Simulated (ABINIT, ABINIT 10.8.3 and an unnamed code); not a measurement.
## Do two plane-wave codes agree on K2NaScF6 (Fm-3m)?

Aim: repeat a many-body step on K2NaScF6 (Fm-3m) in a second program.

Method: LDA and many-body steps on it, plane waves, in ABINIT 10.8.3 and the unnamed code.

Report form: the programs' logs are mostly left out.

### Step 1. Set-up

The structure is cubic, space group Fm-3m (No. 225). Conventional cell: a = 8.472 Å, b = 8.472 Å, c = 8.472 Å, α = 90.00°, β = 90.00°, γ = 90.00°. Nearest to K lie 12 F at 3.00 Å. Nearest to Na lie 6 F at 2.25 Å. Nearest to Sc lie 6 F at 1.98 Å. Nearest to F lie 1 Sc at 1.98 Å and 1 Na at 2.25 Å and 4 K at 3.00 Å. Farther neighbours and most contacts between anions are not listed.

As a file:

```cif
data_structure
_symmetry_space_group_name_H-M 'Fm-3m'
_symmetry_Int_Tables_number 225
_cell_length_a 8.4717
_cell_length_b 8.4717
_cell_length_c 8.4717
_cell_angle_alpha 90.000
_cell_angle_beta 90.000
_cell_angle_gamma 90.000
_cell_volume 608.01
loop_
_atom_site_label
_atom_site_type_symbol
_atom_site_symmetry_multiplicity
_atom_site_Wyckoff_symbol
_atom_site_fract_x
_atom_site_fract_y
_atom_site_fract_z
_atom_site_occupancy
K1 K 8 c 0.25000 0.75000 0.75000 1
Na1 Na 4 b 0.50000 0.00000 0.00000 1
Sc1 Sc 4 a 0.00000 0.00000 0.00000 1
F1 F 24 e 0.23420 0.00000 0.00000 1
```

The cell and positions come from the Crystallography Open Database and are kept as given unless a step says otherwise.

### Step 2. Empty states on the mesh, 2×2×2 mesh, 541 bands

This step: ABINIT 10.8.3; DFT, LDA, plane waves, norm-conserving pseudopotentials.

The sums over transitions need many empty states on a uniform mesh; this step solves for them.

run.abi reads:

```
acell 3*1.0 Angstrom
rprim 
  -0.000000000000 4.235850000000 4.235850000000
  4.235850000000 -0.000000000000 4.235850000000
  4.235850000000 4.235850000000 -0.000000000000
ntypat 4
znucl 19 11 21 9
natom 10
typat 1 1 2 3 4 4 4 4 4 4
xred 
  0.250000000000 0.250000000000 0.250000000000
  0.750000000000 0.750000000000 0.750000000000
  0.500000000000 0.500000000000 0.500000000000
  0.000000000000 0.000000000000 0.000000000000
  0.765800000000 0.234200000000 0.234200000000
  0.234200000000 0.765800000000 0.234200000000
  0.234200000000 0.765800000000 0.765800000000
  0.765800000000 0.234200000000 0.765800000000
  0.234200000000 0.234200000000 0.765800000000
  0.765800000000 0.765800000000 0.234200000000
pp_dirpath "pseudos"
pseudos "K.upf, Na.upf, Sc.upf, F.upf"
ecut 38
ngkpt 2 2 2
nshiftk 1
shiftk 0 0 0
kptopt 1
chksymbreak 0
iscf -2
irdden 1
istwfk *1
nband 541
nbdbuf 48
tolwfr 1e-09
nstep 60
prtvol 0
indata_prefix "in"
outdata_prefix "out"
tmpdata_prefix "tmp"
```

Run with:

```bash
OMP_NUM_THREADS=1 mpirun -n 3 abinit run.abi > log
```

This step gave:

```yaml
gap: 6.651 eV
k_of_the_valence_top: 0, 0, 0
k_of_the_conduction_bottom: 0, 0, 0
least_direct_gap: 6.651 eV
k_points_computed: 3
lowest_point_of_the_top_converged_band_above_the_valence_top: 115.2065 eV
```

On this mesh the gap is 6.651 eV.

The density comes from a self-consistent run that is not shown.

### Step 3. Screening, 2×2×2 mesh, 225 bands, screening to 141.5 eV

The RPA dielectric matrix is built and inverted for each q.

This step: RPA screening on LDA, plane waves, norm-conserving pseudopotentials.

Edit run.abi of step 2 so:

```diff
@@ -28,10 +28,11 @@
 chksymbreak 0
-iscf -2
-irdden 1
 istwfk *1
-nband 541
-nbdbuf 48
-tolwfr 1e-09
-nstep 60
-prtvol 0
+occopt 1
+irdwfk 1
+optdriver 3
+nband 225
+ecuteps 5.2
+inclvkb 2
+awtr 1
+symchi 1
 indata_prefix "in"
```

Run with:

```bash
OMP_NUM_THREADS=1 mpirun -n 4 abinit run.abi > log
```

Numbers from this step:

```
ε∞ with local fields, on this mesh, along the program's q direction : 2.061
the same without local fields                                       : 2.275
plasma frequency                                                    : 26.94 eV
plane waves in the screening matrix                                 : 561
```

Local fields lower ε∞ by 9 %. On a Γ-centred mesh this coarse the value itself is usually too large, while a short band sum pulls it down.

### Step 4. ABINIT, norm-conserving, Godby-Needs plasmon pole

The self-energy is evaluated for the states that the input lists, and the levels follow from it, in one-shot runs by the linearised quasiparticle equation.

This step: G0W0 on LDA, plane waves, norm-conserving pseudopotentials.

Edit run.abi of step 3 so:

```diff
@@ -31,8 +31,15 @@
 irdwfk 1
-optdriver 3
+optdriver 4
 nband 225
+gwcalctyp 0
+ecutsigx 38
+symsigma 1
+nkptgw 1
+kptgw 
+  0.0000000000 0.0000000000 0.0000000000
+bdgw 
+  38 44
 ecuteps 5.2
-inclvkb 2
-awtr 1
-symchi 1
+irdscr 1
+ppmodel 1
 indata_prefix "in"
```

This step gave:

```yaml
g0w0_gap_on_the_points_computed: 10.41 eV
starting_gap_on_the_mesh: 6.651 eV
k_of_the_valence_top: 0, 0, 0
k_of_the_conduction_bottom: 0, 0, 0
z_at_the_valence_top: 0.809
z_at_the_conduction_bottom: 0.896
least_direct_g0w0_gap_on_the_computed_points: 10.41 eV
```

The gap on the mesh goes from 6.65 eV to 10.41 eV, a correction of +3.76 eV.

### Step 5. Screening, 2×2×2 mesh, 225 bands, screening to 141.5 eV

This step: RPA screening on LDA, plane waves, norm-conserving pseudopotentials.

Edit run.abi of step 4 so:

```diff
@@ -31,15 +31,14 @@
 irdwfk 1
-optdriver 4
+optdriver 3
 nband 225
-gwcalctyp 0
-ecutsigx 38
-symsigma 1
-nkptgw 1
-kptgw 
-  0.0000000000 0.0000000000 0.0000000000
-bdgw 
-  38 44
 ecuteps 5.2
-irdscr 1
-ppmodel 1
+inclvkb 2
+awtr 1
+symchi 1
+gwcalctyp 2
+nfreqre 16
+freqremax 40 eV
+nfreqim 8
+spmeth 1
+nomegasf 120
 indata_prefix "in"
```

Numbers from this step:

| Property | Result |
| --- | --- |
| ε∞ with local fields, on this mesh, along the program's q direction | 2.062 |
| the same without local fields | 2.277 |
| plasma frequency | 26.94 eV |
| plane waves in the screening matrix | 561 |

### Step 6. ABINIT, norm-conserving, contour deformation

This step: G0W0 on LDA, plane waves, norm-conserving pseudopotentials.

Edit run.abi of step 5 so:

```diff
@@ -31,14 +31,14 @@
 irdwfk 1
-optdriver 3
+optdriver 4
 nband 225
+gwcalctyp 2
+ecutsigx 38
+symsigma 1
+nkptgw 1
+kptgw 
+  0.0000000000 0.0000000000 0.0000000000
+bdgw 
+  38 44
 ecuteps 5.2
-inclvkb 2
-awtr 1
-symchi 1
-gwcalctyp 2
-nfreqre 16
-freqremax 40 eV
-nfreqim 8
-spmeth 1
-nomegasf 120
+irdscr 1
 indata_prefix "in"
```

This step gave:

```yaml
g0w0_gap_on_the_points_computed: 10.37 eV
starting_gap_on_the_mesh: 6.651 eV
k_of_the_valence_top: 0, 0, 0
k_of_the_conduction_bottom: 0, 0, 0
z_at_the_valence_top: 0.786
z_at_the_conduction_bottom: 0.889
least_direct_g0w0_gap_on_the_computed_points: 10.37 eV
```

Against G0W0 in ABINIT (2×2×2 mesh, 225 bands, screening to 141.5 eV, Godby-Needs plasmon pole), the gap moves by −0.037 eV.

### Step 7. The unnamed code, norm-conserving, Godby-Needs plasmon pole

This step: unnamed code; G0W0 on LDA, plane waves, norm-conserving pseudopotentials.

Now the one-shot GW correction: screening in the RPA, then the self-energy of the levels asked for.

input.yaml reads:

```yaml
crystal:
  lattice:
    - [0.0, 4.23585, 4.23585]
    - [4.23585, 0.0, 4.23585]
    - [4.23585, 4.23585, 0.0]
  atoms:
    - { symbol: K, position: [0.25, 0.25, 0.25] }
    - { symbol: K, position: [0.75, 0.75, 0.75] }
    - { symbol: Na, position: [0.5, 0.5, 0.5] }
    - { symbol: Sc, position: [0.0, 0.0, 0.0] }
    - { symbol: F, position: [0.7658, 0.2342, 0.2342] }
    - { symbol: F, position: [0.2342, 0.7658, 0.2342] }
    - { symbol: F, position: [0.2342, 0.7658, 0.7658] }
    - { symbol: F, position: [0.7658, 0.2342, 0.7658] }
    - { symbol: F, position: [0.2342, 0.2342, 0.7658] }
    - { symbol: F, position: [0.7658, 0.7658, 0.2342] }
kpoints:
  mp_grid: { grid: [2, 2, 2] }
hamiltonian:
  xc: lda
  pseudopotentials: { kind: nc, accuracy: standard }
scf:
  occupations: { method: fixed }
gw:
  n_empty_bands: 185
  ecut_chi: 141.5
  qp_bands: [v2, c2]
  qp_kpoints: [[0.0, 0.0, 0.0]]
  screening: { model: godby_needs }
  pair_densities: pseudo
  plasmon_pole_fit_frequency: 26.9387
basis:
  ecutwfc: 1034.03
```

Run with:

```bash
dft run input.yaml --threads 4 --pin off --max-ram 14745MiB --backend cpu --events-out ev --progress --plain --runs-dir out
```

Wall time 23 s (4 threads); peak memory 1.3 GiB.

This step gave:

```yaml
g0w0_gap_on_the_points_computed: 10.57 eV
starting_gap_on_the_mesh: 6.648 eV
z_at_the_valence_top: 0.8033
z_at_the_conduction_bottom: 0.8910
k_of_the_valence_top: 0, 0, 0
k_of_the_conduction_bottom: 0, 0, 0
gap_by_the_linearised_equation: 10.61 eV
```

Against G0W0 in ABINIT (2×2×2 mesh, 225 bands, screening to 141.5 eV, Godby-Needs plasmon pole), the gap moves by +0.163 eV.

### Step 8. The unnamed code, PAW, contour deformation

This step: G0W0 on LDA, plane waves, PAW.

Edit input.yaml of step 7 so:

```diff
@@ -20,3 +20,2 @@
   xc: lda
-  pseudopotentials: { kind: nc, accuracy: standard }
 scf:
@@ -28,6 +27,2 @@
   qp_kpoints: [[0.0, 0.0, 0.0]]
-  screening: { model: godby_needs }
-  pair_densities: pseudo
-  plasmon_pole_fit_frequency: 26.9387
-basis:
-  ecutwfc: 1034.03
+  screening: { model: contour_deformation }
```

Run time: 9.8 s. Hardware: 4 threads; peak memory 0.69 GiB.

This step gave:

| Item | Value |
| --- | --- |
| G0W0 gap on the points computed | 10.27 eV |
| starting gap on the mesh | 6.631 eV |
| Z at the valence top | 0.7796 |
| Z at the conduction bottom | 0.8825 |
| k of the valence top | 0, 0, 0 |
| k of the conduction bottom | 0, 0, 0 |
| gap by the linearised equation | 10.33 eV |

Against G0W0 in ABINIT (2×2×2 mesh, 225 bands, screening to 141.5 eV, contour deformation), the gap moves by −0.102 eV.

### Step 9. The unnamed code, norm-conserving, contour deformation

This step: G0W0 on LDA, plane waves, norm-conserving pseudopotentials.

Edit input.yaml of step 8 so:

```diff
@@ -20,2 +20,3 @@
   xc: lda
+  pseudopotentials: { kind: nc, accuracy: standard }
 scf:
@@ -28 +29,4 @@
   screening: { model: contour_deformation }
+  pair_densities: pseudo
+basis:
+  ecutwfc: 1034.03
```

Elapsed: 19 s, on 4 threads; peak memory 1.3 GiB; 72 s of CPU time.

This step gave:

```yaml
g0w0_gap_on_the_points_computed: 10.50 eV
starting_gap_on_the_mesh: 6.648 eV
k_of_the_valence_top: 0, 0, 0
k_of_the_conduction_bottom: 0, 0, 0
gap_by_the_linearised_equation: 10.58 eV
```

Against G0W0 in ABINIT (2×2×2 mesh, 225 bands, screening to 141.5 eV, contour deformation), the gap moves by +0.134 eV.

### Step 10. The runs together

Times are wall times on the hardware named with each run, good to a factor of about two.

| run | mesh | bands | screening cutoff (eV) | DFT gap (eV) | gap on the mesh (eV) | direct (eV) | ε∞ used | time |
| --- | --- | --- | --- | --- | --- | --- | --- | --- |
| ABINIT, norm-conserving, Godby-Needs plasmon pole | 2×2×2 | 225 | 141.5 | 6.651 | 10.407 | 10.407 | 2.06 | - |
| ABINIT, norm-conserving, contour deformation | 2×2×2 | 225 | 141.5 | 6.651 | 10.370 | 10.370 | 2.06 | - |
| unnamed code, norm-conserving, Godby-Needs plasmon pole | 2×2×2 | 225 | 141.5 | 6.648 | 10.570 | - | 2.07 | 23 s |
| unnamed code, PAW, contour deformation | 2×2×2 | 225 | 141.5 | 6.631 | 10.268 | - | 2.07 | 9.8 s |
| unnamed code, norm-conserving, contour deformation | 2×2×2 | 225 | 141.5 | 6.648 | 10.504 | - | 2.07 | 19 s |

### Step 11. Outcome

* ABINIT, norm-conserving, Godby-Needs plasmon pole: 10.407 eV
* ABINIT, norm-conserving, contour deformation: 10.370 eV
* the unnamed code, norm-conserving, Godby-Needs plasmon pole: 10.570 eV
* the unnamed code, PAW, contour deformation: 10.268 eV
* the unnamed code, norm-conserving, contour deformation: 10.504 eV
* known limits: not at the basis limit; coarse k mesh

What this shows: unnamed code, norm-conserving, Godby-Needs plasmon pole lies +0.163 eV from ABINIT, norm-conserving, Godby-Needs plasmon pole; the starts differ by −0.003 eV and the shifts by +0.166 eV. The unnamed code solves the quasiparticle equation for its root while ABINIT linearises it; linearised, the unnamed code gives 10.612 eV, +0.205 eV from ABINIT. The unnamed code, PAW, contour deformation lies −0.102 eV from ABINIT, norm-conserving, contour deformation; the starts differ by −0.020 eV and the shifts by −0.082 eV. The unnamed code solves the quasiparticle equation for its root while ABINIT linearises it; linearised, the unnamed code gives 10.327 eV, −0.043 eV from ABINIT. The unnamed code, norm-conserving, contour deformation lies +0.134 eV from ABINIT, norm-conserving, contour deformation; the starts differ by −0.003 eV and the shifts by +0.137 eV. The unnamed code solves the quasiparticle equation for its root while ABINIT linearises it; linearised, the unnamed code gives 10.576 eV, +0.206 eV from ABINIT. Rows with PAW differ in potentials and in the treatment of core-valence exchange; only pairs with norm-conserving files and the same frequency model test the programs themselves. The unnamed code builds its density on the GW mesh itself and its time holds the whole chain; ABINIT read a density from a denser mesh. Bands and cutoff are finite, so the gap is not at the basis limit. The miss can reach some tenths of an eV and take either sign; the mesh is an error of its own. In the G0W0 runs levels were corrected at 1 k point alone, so a gap called «on the mesh» is the least over those, and an edge elsewhere would be missed. The 2×2×2 mesh is coarse for this cell (its supercell is 12 Å along the shortest edge). The RPA ε∞ on it, from the LDA start, is 2.07; such meshes misread the long-range screening, most where the gap is narrow.

[Paths, hosts, dates, memory and timing lines, banners, echoed tables and standing remarks are left out of the program output.]

[Logs are printed without paths, hosts, clocks, repeated set-up lines and the standing remarks that a program may print on its own settings, such as how far it seeks lower states.]

[Runs of the session that timed out or met a known fault of the program may be left out.]

[Hosts, paths, dates, database ids (printed as entryN), source tags and the programs' standing remarks are cut or masked in the printed files.]

[G0W0 gaps are taken among the corrected bands and points alone; a level outside them can change the order at an edge.]

[Where the unnamed code stands beside ABINIT at settings called matched, ABINIT's density can come from a denser mesh and the files from another edition; pairs whose starting gaps differed by over 0.03 eV were left out, so agreement reads better than it is.]
